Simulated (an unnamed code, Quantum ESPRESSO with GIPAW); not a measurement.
# 31P and 27Al NMR of AlPO4 (Berlinite), calculated, part 2 of 2

Aim: the magnetic shielding tensor of every site in AlPO4 (Berlinite) and the field gradients at its nuclei.

**The experiment to be reproduced.** 31P isotropic shift -24 ppm, in “Formation of Geopolymers Using Sodium Silicate Solution and Aluminum Orthophosphate” (2020; PMC7560488). Shifts are on the scales named with the reference lines below. The 27Al shift is 45 ppm against aqueous Al3+, in “On the use of atomistic simulations to aid bulk metallic glasses structural elucidation with solid-state NMR” (2017; PMC5571217), quoting earlier work.

Quantum ESPRESSO with GIPAW; PBEsol.

So far. Step 3 (Shieldings): In this run the largest span is that of O(1) (site symmetry 1), with principal values 147.1, 152.1 and 236.8 ppm.

**4. Quadrupolar couplings**

Level of this step: DFT, PBEsol, plane-wave PAW, default files, scalar-relativistic, field gradients (unnamed code).

27Al and 17O have a quadrupole moment, which couples to the field gradient and broadens the lines. The gradient is a property of the ground-state density and needs no response; it is taken from a second code that counts the whole PAW charge. C_Q = eQV_zz/h, with Q = 0.1466 barn for 27Al, -0.02558 barn for 17O.

This step: DFT, PBEsol, plane-wave PAW, default files (PAW set soft_2), scalar-relativistic, field gradients (unnamed code), on the same atoms.

File input.yaml:

```yaml
crystal:
  lattice:
    - [4.9438, 0.0, 0.0]
    - [-2.4719, 4.2814563912, 0.0]
    - [0.0, 0.0, 10.9498]
  atoms:
    - { symbol: P, position: [0.5365010835, 0.5365010835, 0.0] }
    - { symbol: P, position: [0.0, 0.4634989165, 0.33333333] }
    - { symbol: P, position: [0.4634989165, 0.0, 0.66666667] }
    - { symbol: Al, position: [0.5370529756, 0.5370529756, 0.5] }
    - { symbol: Al, position: [0.0, 0.4629470244, 0.83333333] }
    - { symbol: Al, position: [0.4629470244, 0.0, 0.16666667] }
    - { symbol: O, position: [0.1490064488, 0.7362059304, 0.714450223] }
    - { symbol: O, position: [0.8509935512, 0.5871994816, 0.952216437] }
    - { symbol: O, position: [0.5871994816, 0.8509935512, 0.047783563] }
    - { symbol: O, position: [0.7362059304, 0.1490064488, 0.285549777] }
    - { symbol: O, position: [0.2637940696, 0.4128005184, 0.381116893] }
    - { symbol: O, position: [0.4128005184, 0.2637940696, 0.618883107] }
    - { symbol: O, position: [0.1159353279, 0.7025735845, 0.228371024] }
    - { symbol: O, position: [0.8840646721, 0.5866382566, 0.438295636] }
    - { symbol: O, position: [0.5866382566, 0.8840646721, 0.561704364] }
    - { symbol: O, position: [0.7025735845, 0.1159353279, 0.771628976] }
    - { symbol: O, position: [0.2974264155, 0.4133617434, 0.895037694] }
    - { symbol: O, position: [0.4133617434, 0.2974264155, 0.104962306] }
kpoints:
  mp_grid: { grid: [4, 4, 2] }
scf:
  occupations: { method: fixed }
hamiltonian:
  xc: pbesol
  pseudopotentials: { kind: paw, frozen_core: stored }
output:
  forces: false
  stress: false
  efg: { quadrupole_moments_barn: { Al: 0.1466, O: -0.02558 } }
```

On the command line:

```console
$ dft run input.yaml --threads 4 --pin off --max-ram 16384MiB --backend cpu --events-out ev --progress --plain --runs-dir out
```

Output:

```text
[... set-up, SCF cycles and energies left out ...]
--- PAW observables at the nuclei: V_zz in 10²¹ V/m², potentials from the cell's mean, atoms counted from 1 ---
  atom   1  P  V_zz =    +0.447960   η = 0.8325   by run symmetry: allowed
  atom   2  P  V_zz =    +0.447960   η = 0.8325   by run symmetry: allowed
  atom   3  P  V_zz =    +0.447960   η = 0.8325   by run symmetry: allowed
  atom   4  Al V_zz =    +0.984644   η = 0.4281   by run symmetry: allowed   C_q = +3.4903 MHz
  atom   5  Al V_zz =    +0.984644   η = 0.4281   by run symmetry: allowed   C_q = +3.4903 MHz
  atom   6  Al V_zz =    +0.984644   η = 0.4281   by run symmetry: allowed   C_q = +3.4903 MHz
  atom   7  O  V_zz =   +10.652602   η = 0.1475   by run symmetry: allowed   C_q = -6.5889 MHz
  atom   8  O  V_zz =   +10.652602   η = 0.1475   by run symmetry: allowed   C_q = -6.5889 MHz
  atom   9  O  V_zz =   +10.652602   η = 0.1475   by run symmetry: allowed   C_q = -6.5889 MHz
  atom  10  O  V_zz =   +10.652602   η = 0.1475   by run symmetry: allowed   C_q = -6.5889 MHz
  atom  11  O  V_zz =   +10.652602   η = 0.1475   by run symmetry: allowed   C_q = -6.5889 MHz
  atom  12  O  V_zz =   +10.652602   η = 0.1475   by run symmetry: allowed   C_q = -6.5889 MHz
  atom  13  O  V_zz =   +10.678661   η = 0.2053   by run symmetry: allowed   C_q = -6.6050 MHz
  atom  14  O  V_zz =   +10.678661   η = 0.2053   by run symmetry: allowed   C_q = -6.6050 MHz
  atom  15  O  V_zz =   +10.678661   η = 0.2053   by run symmetry: allowed   C_q = -6.6050 MHz
  atom  16  O  V_zz =   +10.678661   η = 0.2053   by run symmetry: allowed   C_q = -6.6050 MHz
  atom  17  O  V_zz =   +10.678661   η = 0.2053   by run symmetry: allowed   C_q = -6.6050 MHz
  atom  18  O  V_zz =   +10.678661   η = 0.2053   by run symmetry: allowed   C_q = -6.6050 MHz
[the lines on potentials at the nuclei are left out]
```

Elapsed: 3.7 s, on 4 threads of Arm Neoverse V1, shared host; peak memory 0.61 GiB; 9.7 s of CPU time.

Among nuclei of half-integer spin the second-order effect is largest for 17O on O(2) (spin 5/2, C_Q -6.60 MHz): at 9.4 T it moves the centre of gravity of the MAS line by -90 ppm from δ_iso, and by a quarter of that at twice the field, by δ_Q = −(3/40)(C_Q/ν0)²(1 + η²/3)[I(I+1) − 3/4]/[I²(2I−1)²] × 10⁶ ppm with ν0 = 54.3 MHz.

**5. From shieldings to shifts**

A shielding is counted from the bare nucleus and a shift from a reference compound, with the opposite sign. A fitted line does better than one reference, as its slope takes up part of the functional's error.

To turn shieldings into shifts, lines fitted to measured solids are used. 31P: δ = (270.5 − σ) / 1.170, zero at H3PO4 85%, fitted to 8 measured values, from BPO4, CaP2H6O9, CsH2PO4, GaPO4, Li3PO4, Na2PHO4 and NH4H2PO4, with a scatter of 1.1 ppm r.m.s. (this compound left out), on σ without the shape term. Kinds of site that fitted badly were split off after the misses were seen, so the scatter is that of the points kept.

Covalently bonded atoms count as neighbours within 1.18 times the sum of their radii. Otherwise a cation's neighbours lie within 1.2 times its shortest bond (1.3 for large cations, each anion's radius taken off where they differ), and an anion's are the cations that count it.

```csv
site,atom no.,atoms in cell,surroundings,bonds (Å),δ_iso (ppm),C_Q (MHz),η_Q
P,1,3,"PO4, Q4(4Al)",1.538,-22.9,-,-
Al,4,3,AlO4,1.74 to 1.75,-,3.49,0.43
O(1),7,6,"bridging Al-O-P, 140°",1.54 to 1.75,-,-6.59,0.15
O(2),13,6,"bridging Al-O-P, 140°",1.54 to 1.74,-,-6.60,0.21
```

The 2 O sites spread over 1.7 ppm in shielding, from O(2) (least shielded) to O(1).

Simulated spectrum, 31P MAS at 20 kHz, 9.4 T (162.2 MHz), lines broadened by 1.2 ppm; rigid lattice, with dipolar and J couplings left out: a single narrow line at -22.9 ppm.

Simulated spectrum: 27Al fast MAS, 9.4 T (104.4 MHz), central transition to second order, lines broadened by 1 ppm; the axis counts ppm from the isotropic position of Al, as −Δσ; rigid lattice, with dipolar and J couplings and satellite transitions left out.

offset (ppm), intensity and a bar:
```
      3.9       0.00 
      3.1       0.00 
      2.3       0.00 
      1.5       0.01 
      0.7       0.01 
     -0.1       0.04 #
     -0.9       0.29 #########
     -1.6       0.49 ###############
     -2.4       0.57 #################
     -3.2       0.65 ###################
     -4.0       0.78 #######################
     -4.8       0.99 ##############################
     -4.9       1.00 ##############################
     -5.6       0.89 ###########################
     -6.4       0.76 #######################
     -7.1       0.73 ######################
     -7.9       0.74 ######################
     -8.7       0.84 #########################
     -9.4       0.98 #############################
     -9.4       0.98 #############################
    -10.2       0.66 ####################
    -11.0       0.48 ##############
    -11.8       0.41 ############
    -12.6       0.34 ##########
    -13.4       0.19 ######
    -14.2       0.12 ###
    -14.9       0.10 ###
    -15.7       0.10 ###
    -16.5       0.09 ###
    -17.3       0.05 #
    -18.1       0.01 
    -18.9       0.00 
    -19.6       0.00 
    -20.4       0.00 
    -21.2       0.00 
    -21.9       0.00
```

Most prominent maxima (ppm: height): -4.9: 1.00, -9.4: 0.98.

Simulated spectrum: 17O fast MAS, 11.7 T (67.6 MHz), central transition to second order, lines broadened by 1.9 ppm; the axis counts ppm from the isotropic position of O(1), as −Δσ; rigid lattice, with dipolar and J couplings and satellite transitions left out.

offset (ppm), intensity and a bar:
```
      1.6       0.00 
     -3.3       0.00 
     -8.2       0.01 
    -13.1       0.24 #######
    -17.6       0.55 #################
    -22.5       0.68 ####################
    -27.4       1.00 ##############################
    -31.9       0.67 ####################
    -36.8       0.55 #################
    -41.7       0.50 ###############
    -46.2       0.46 ##############
    -51.1       0.44 #############
    -56.0       0.44 #############
    -60.9       0.43 #############
    -65.4       0.45 #############
    -70.3       0.47 ##############
    -75.1       0.52 ################
    -79.7       0.63 ###################
    -82.7       0.80 ########################
    -84.5       0.79 ########################
    -89.4       0.50 ###############
    -93.9       0.40 ############
    -98.8       0.09 ###
   -103.7       0.07 ##
   -108.6       0.07 ##
   -113.1       0.07 ##
   -118.0       0.07 ##
   -122.9       0.06 ##
   -127.4       0.06 ##
   -132.3       0.06 ##
   -137.2       0.06 ##
   -141.7       0.05 ##
   -146.6       0.00 
   -151.5       0.00 
   -156.0       0.00
```

Most prominent maxima (ppm: height): -27.4: 1.00, -82.7: 0.80.

**6. What the settings change**

Each row names what was changed: another functional shows how far the paramagnetic term hangs on the exchange-correlation form.

Changes of σ_iso (ppm) against the run above (PBEsol, cutoffs 55 and 330 Ry, mesh 4×4×2).

```csv
run,f-sum miss,P,Al,O(1),O(2)
LDA,0.0053,-16.6,-11.0,-8.8,-8.7
```

**7. Against experiment**

```csv
quantity,site,measured,calculated,difference
31P isotropic shift (ppm),P,-24,-22.9,+1.1
```

Without a fitted line the measured shift still tests the calculation: for an exact theory σ + δ is one number for all compounds of a nucleus, up to the shape term, which is left out of σ and differs by some ppm between compounds.

```csv
"nucleus, site",σ_iso (ppm),measured δ (ppm),σ + δ (ppm),"σ + δ of other compounds, same level"
"27Al, Al",507.3,45,552.3,Al2O3 544.9
```

**8. Results**

| Quantity | Value |
| --- | --- |
| 31P shift | -22.9 ppm |
| 27Al shielding without shape term | 507.3 ppm |
| 27Al size of C_Q | 3.49 MHz |
| 17O shielding without shape term | 177.0, 178.7 ppm |
| 17O size of C_Q | 6.60, 6.59 MHz |

In words: 31P has one site (PO4, Q4(4Al)), with isotropic shift -22.9 ppm. For 27Al, σ + δ is 552.3 ppm here and 544.9 ppm in Al2O3: with that reference and slope one the shift would be off by -7.4 ppm. Verdict on the shifts: 31P good, missed by 1.2 ppm at most, 1.1 times the scatter of its line. A finer mesh and a higher cutoff were not carried through on these files. The largest change with the functional is 16.6 ppm in absolute shielding; part of that drops out once each functional has its own reference line. In PBE checks against another PAW code, field gradients made this way came out (cores as stored) 4 to 9 % larger on O (three silicas and corundum) and 6 % smaller on Al (corundum alone). This build of gipaw.x prints that it is not audited and that its numbers are no references by themselves. It also reports spline_ps as false although the input sets it; why was not traced. The field gradients use PAW files made for PBE.

[Banner, clock, file and message-heading lines were taken out of the pw.x and gipaw.x logs.]

[Logs are printed without paths, hosts, clocks, repeated set-up lines and the standing remarks that a program may print on its own settings, such as how far it seeks lower states.]

[Hosts, paths, dates, database ids (printed as entryN), source tags and the programs' standing remarks are cut or masked in the printed files.]

[Where no reference line passes its bar on scatter, no shift is given, so a measured shift of this compound may stand uncompared.]

[This study's Quantum ESPRESSO runs used a patched development version (8.0dev).]
